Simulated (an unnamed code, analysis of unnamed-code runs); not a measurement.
# Migration in CsCaF3 (Pm-3m): V_F hop (4.5 Å), charge 0, part 3 of 3

Wanted: path and barrier of a jump of F in CsCaF3 (Pm-3m) at charge 0. The case: V_F hop (4.5 Å), in a cell of 60 host atoms with 1 F taken out.

unnamed code; plane-wave PAW DFT, PBEsol; nudged elastic band between two relaxed defect structures.

So far, barrier forward (eV): step 4 (nudged elastic band, charge 0, PBEsol) 1.73; step 6 (barrier from single points, PBEsol, denser k-mesh) 1.72.

## Step 7: Single point at the start point, r2SCAN

Three single points with a meta-GGA, at its higher cutoff of 500 eV, show what it does to the barrier on the path found. The start is shown; top and end are run alike.

This step: plane-wave PAW DFT, r2SCAN; single point of a defect supercell on a structure of the PBEsol path.

q0_M1.start.r2scan/input.yaml

```yaml
crystal:
  lattice:
    - [8.98746481, 4.4937324, 0.0]
    - [-8.98746481, 8.98746481, 0.0]
    - [0.0, 0.0, 8.98746481]
  atoms:
    - { symbol: Cs, position: [0.00017939, -2.291e-05, -2.978e-05] }
    - { symbol: Cs, position: [0.33249596, 0.3330564, 5.55e-05] }
[... 1 atom line left out ...]
    - { symbol: Ca, position: [-0.00076007, 0.25002098, 0.24980265] }
[... 1 atom line left out ...]
    - { symbol: Ca, position: [0.6666526, 0.41665927, 0.24809321] }
[... 2 atom lines left out ...]
    - { symbol: F, position: [0.83279272, 0.33345144, 0.24797573] }
    - { symbol: F, position: [0.16666863, 0.41668104, 0.2503242] }
[... 7 atom lines left out ...]
    - { symbol: Cs, position: [0.66639083, 0.16267933, 0.49991891] }
    - { symbol: Ca, position: [-0.00081894, 0.25002236, 0.75017459] }
[... 1 atom line left out ...]
    - { symbol: Ca, position: [0.66663041, 0.41666632, 0.75193842] }
[... 2 atom lines left out ...]
    - { symbol: F, position: [0.83276532, 0.33347245, 0.75207817] }
    - { symbol: F, position: [0.16662393, 0.41663372, 0.74965919] }
[... 2 atom lines left out ...]
    - { symbol: F, position: [-0.00232889, 0.2493774, 0.49999617] }
[... 12 atom lines left out ...]
    - { symbol: F, position: [0.833369, 0.58289589, 0.24838475] }
[... 3 atom lines left out ...]
    - { symbol: Cs, position: [0.00539715, 0.50148034, 0.49992589] }
[... 13 atom lines left out ...]
    - { symbol: F, position: [0.66663313, 0.91670138, 0.49999401] }
basis:
  ecutwfc: 500
  xc_grid: 2
hamiltonian:
  xc: r2scan
kpoints:
  mp_grid: { grid: [1, 1, 1], shift: [0.25, 0.25, 0.25] }
magnetization:
  spin_polarized: true
  initial_magnetization: 1
  spin_locking: { lock_magnetization: hard }
scf:
  occupations: { method: fixed }
  max_iter: 120
output:
  forces: true
  eigenvalues: true
checkpoint:
  write: "../q0_M1.start.r2scan.run"
  compress: false
  write_wavefunctions: false
  write_every: 100000
```

Command:

```
$ dft run input.yaml --threads 32 --pin off --max-ram 84787MiB --backend cuda --events-out ev --progress --plain --runs-dir out --max-vram 78GiB
```

Log:

```text
Warning: This run holds its total moment fixed (magnetization.spin_locking.lock_magnetization: hard) and mixes its density by anderson or broyden (scf.mixing.algorithm, typed or taken by auto). Slabs  [...]
[...]
Crystal: 59 atoms, lattice volume = 1088.937 Å³
Basis set: ecut = 500 eV, 27587 PW (Γ), exchange–correlation on 150×192×144 points (8 copies of the dense FFT grid, shifted against one another)
Bands: 296, of which v1, the nominal top of the filled ones, is band 237 counted from 1 (236 counted from 0)
[...]
k-points: 1
[...]
SCF iter   1: F=—  HF=-118606.669907 eV  |F-HF|=—  |Δ(HF+E_count)|=         —  Δρ=7.52e-2 (↑7.52e-2 ↓7.41e-2)  dr2=2.20e2  dr2_τ=1.09e0  dr2_m=6.55e-2  M=1.000 μB ∫|m|=1.112 μB  β_m=1.20  ethr=3.10e-3 [...]
[...]
SCF iter   2: F=—  HF=-118558.115459 eV  |F-HF|=—  |Δ(HF+E_count)|=    4.86e1  Δρ=2.23e-2 (↑2.23e-2 ↓2.22e-2)  dr2=3.18e1  dr2_τ=7.36e-1  dr2_m=5.02e-3  M=1.000 μB ∫|m|=1.101 μB  β_m=1.20  ethr=3.10e- [...]
[...]
SCF 1 converged in 17 iterations: F = -118548.618768 eV  dr2 = 1.55e-8
[...]
SCF converged after 17 iterations
[...]
```

Elapsed: 3.2 s, on 1 × NVIDIA GB200 with 32 threads of Arm Neoverse V2, shared host; peak memory 1.7 GiB.

This step gave:

```
free energy                           : -118548.6188 eV
total moment                          : 1 μB
integral of the absolute spin density : 1.021 μB
spin contamination                    : 4.92e-4
```

## Step 8: Barrier from single points, r2SCAN

Analysis of the runs above: barrier from r2SCAN single points on the PBEsol path.

It gives:

```
barrier forward  : 2.076 eV
barrier backward : 2.076 eV
end less start   : 2.72e-5 eV
```

This gives 2.076 eV against the band's 1.730 eV.

## Step 9: Single point at the top of the path, PBEsol

A single point at the top of the band gives the levels near the gap and the populations there.

This step: plane-wave PAW DFT, PBEsol; single point of a defect supercell on a structure of the PBEsol path.

q0_M1.top.probe/input.yaml

```yaml
crystal:
  lattice:
    - [8.98746481, 4.4937324, 0.0]
    - [-8.98746481, 8.98746481, 0.0]
    - [0.0, 0.0, 8.98746481]
  atoms:
    - { symbol: Cs, position: [-0.00109148, 0.00028242, 0.00916415] }
    - { symbol: Cs, position: [0.33332144, 0.333319, 0.01351148] }
[... 1 atom line left out ...]
    - { symbol: Ca, position: [-0.02243836, 0.2618467, 0.24183501] }
[... 1 atom line left out ...]
    - { symbol: Ca, position: [0.68859559, 0.40473756, 0.24140252] }
[... 2 atom lines left out ...]
    - { symbol: F, position: [0.83364868, 0.33365138, 0.11253496] }
    - { symbol: F, position: [0.16097142, 0.42036273, 0.25269782] }
[... 1 atom line left out ...]
    - { symbol: F, position: [0.82607007, 0.08783516, 0.25899805] }
[... 5 atom lines left out ...]
    - { symbol: Cs, position: [0.64821355, 0.15066386, 0.51394861] }
    - { symbol: Ca, position: [-0.00100802, 0.25172889, 0.76606827] }
[... 1 atom line left out ...]
    - { symbol: Ca, position: [0.66781766, 0.41506335, 0.76623727] }
[... 2 atom lines left out ...]
    - { symbol: F, position: [0.8333732, 0.33349735, 0.75064156] }
[... 3 atom lines left out ...]
    - { symbol: F, position: [-0.16727193, 0.33410494, 0.38952036] }
[... 12 atom lines left out ...]
    - { symbol: F, position: [0.84032866, 0.57873445, 0.25917467] }
[... 3 atom lines left out ...]
    - { symbol: Cs, position: [0.01946137, 0.51630824, 0.51427152] }
[... 13 atom lines left out ...]
    - { symbol: F, position: [0.66454113, 0.91341908, 0.50447194] }
basis:
  ecutwfc: 420
  xc_grid: 2
hamiltonian:
  xc: pbesol
kpoints:
  mp_grid: { grid: [1, 1, 1], shift: [0.25, 0.25, 0.25] }
magnetization:
  spin_polarized: true
  initial_magnetization: 1
  spin_locking: { lock_magnetization: hard }
scf:
  occupations: { method: fixed }
  max_iter: 120
output:
  forces: true
  eigenvalues: true
  eigenstates: { localisation: true }
  populations: true
  write_density: true
  write_potential: true
  volumetric_format: npy
  elf: true
checkpoint:
  write: "../q0_M1.top.probe.run"
  compress: false
  write_wavefunctions: false
  write_every: 100000
```

Log:

```text
[...]
Crystal: 59 atoms, lattice volume = 1088.937 Å³
Basis set: ecut = 420 eV, 21293 PW (Γ), exchange–correlation on 144×180×128 points (8 copies of the dense FFT grid, shifted against one another)
Bands: 296, of which v1, the nominal top of the filled ones, is band 237 counted from 1 (236 counted from 0)
[...]
SCF iter   2: F=—  HF=-116681.993188 eV  |F-HF|=—  |Δ(HF+E_count)|=    7.48e1  Δρ=2.06e-2 (↑2.06e-2 ↓2.03e-2)  dr2=2.94e1  dr2_m=2.02e-2  M=1.000 μB ∫|m|=1.048 μB  β_m=0.34  ethr=3.10e-3  ⟨swp⟩=5.5  H [...]
[...]
SCF iter   5: F=—  HF=-116672.675274 eV  |F-HF|=—  |Δ(HF+E_count)|=   8.34e-2  Δρ=2.19e-3 (↑2.19e-3 ↓2.16e-3)  dr2=1.61e-1  dr2_m=3.46e-5  M=1.000 μB ∫|m|=1.020 μB  β_m=0.69  ethr=1.64e-4  ⟨swp⟩=3.0   [...]
SCF iter   6: F=—  HF=-116672.675323 eV  |F-HF|=—  |Δ(HF+E_count)|=   4.91e-5  Δρ=4.56e-4 (↑4.56e-4 ↓4.56e-4)  dr2=1.33e-2  dr2_m=4.85e-5  M=1.000 μB ∫|m|=1.018 μB  β_m=0.84  ethr=3.40e-5  ⟨swp⟩=3.5   [...]
[...]
SCF 1 converged in 16 iterations: F = -116672.683172 eV  dr2 = 1.10e-8
[...]
SCF converged after 16 iterations
[...]
--- Löwdin populations: 59 sites ---
[...]
spilling = 0.009062 (of n_electrons = 473.000000)
[...]
```

It took 3.2 s on 1 × NVIDIA GB200 with 32 threads; peak memory 1.5 GiB.

This step gave:

| Property | Result |
| --- | --- |
| free energy | -116672.6832 eV |
| total moment | 1 μB |
| integral of the absolute spin density | 1.019 μB |
| spin contamination | 0.001126 |

States next to the filling edge at the first k-point, on the run's own zero (eigenstates.tsv). The participation number counts the atoms that a state is spread over, of 59; bands count from 0.

```tsv
spin	band	energy (eV)	occupation	participation	largest share on	share
down	230	2.746	1.00	3.8	F7	0.44
down	231	2.771	1.00	4.0	F7	0.35
down	232	2.820	1.00	5.1	F9	0.37
down	233	2.850	1.00	6.2	F9	0.24
down	234	3.076	1.00	3.4	F28	0.47
down	235	3.387	1.00	2.5	F9	0.45
down	236	9.347	0.00	17.5	Cs17	0.10
down	237	9.772	0.00	17.0	Ca19	0.11
down	238	10.613	0.00	53.3	Cs31	0.03
down	239	10.941	0.00	46.0	Cs17	0.05
down	240	11.040	0.00	22.2	Ca21	0.12
up	231	2.768	1.00	4.1	F7	0.36
up	232	2.817	1.00	5.1	F9	0.37
up	233	2.846	1.00	6.2	F9	0.25
up	234	3.072	1.00	3.4	F28	0.46
up	235	3.377	1.00	2.5	F9	0.45
up	236	8.440	1.00	14.6	Ca19	0.12
up	237	8.902	0.00	14.1	Ca21	0.14
up	238	10.515	0.00	52.2	F25	0.03
up	239	10.766	0.00	23.1	Cs17	0.09
up	240	10.878	0.00	40.2	Ca21	0.06
up	241	11.059	0.00	40.9	Ca19	0.07
```

Under PBEsol at one point at (¼, ¼, ¼), the highest filled state is spin up, spread over 15 of 59 atoms, and the lowest empty one, 0.46 eV above it, is spin up, spread over 14 of 59 atoms.

The atoms' spheres hold 0.14 of the 1 μB, none over 0.03 μB.

## Step 10: Summary of results

```json
{"barrier forward": "1.73 eV", "barrier backward": "1.73 eV", "end less start": "0.00 eV", "hop length": "4.46 Å", "band iterations, as the log counts them": "15", "barrier from single points, PBEsol, denser k-mesh": "1.72 eV", "barrier from single points, r2SCAN": "2.08 eV"}
```

The top of the band lies 1.73 eV above the start and 1.73 eV above the end, which are alike in energy and neighbours. With an assumed prefactor of 1e13 per second it gives one hop a second along this one path at about 670 K; whether such hops link up through the crystal wasn't checked. Across functionals on this path (PBEsol 1.730 and r2SCAN 2.076 eV) the forward values spread by 0.346 eV. The order of the top as a saddle was not checked for all atoms, so a bent path could be lower. What this leaves open: one k-point off the zone centre stands for the whole zone; periodic copies of the defect are only 9.0 Å apart; PBEsol makes the gap too small and tends to spread out bound carriers; spin–orbit coupling, which can matter with heavy atoms, is left out.

[Logs are printed without paths, hosts, clocks, repeated set-up lines and the standing remarks that a program may print on its own settings, such as how far it seeks lower states.]

[Hosts, paths, dates, database ids (printed as entryN), source tags and the programs' standing remarks are cut or masked in the printed files.]
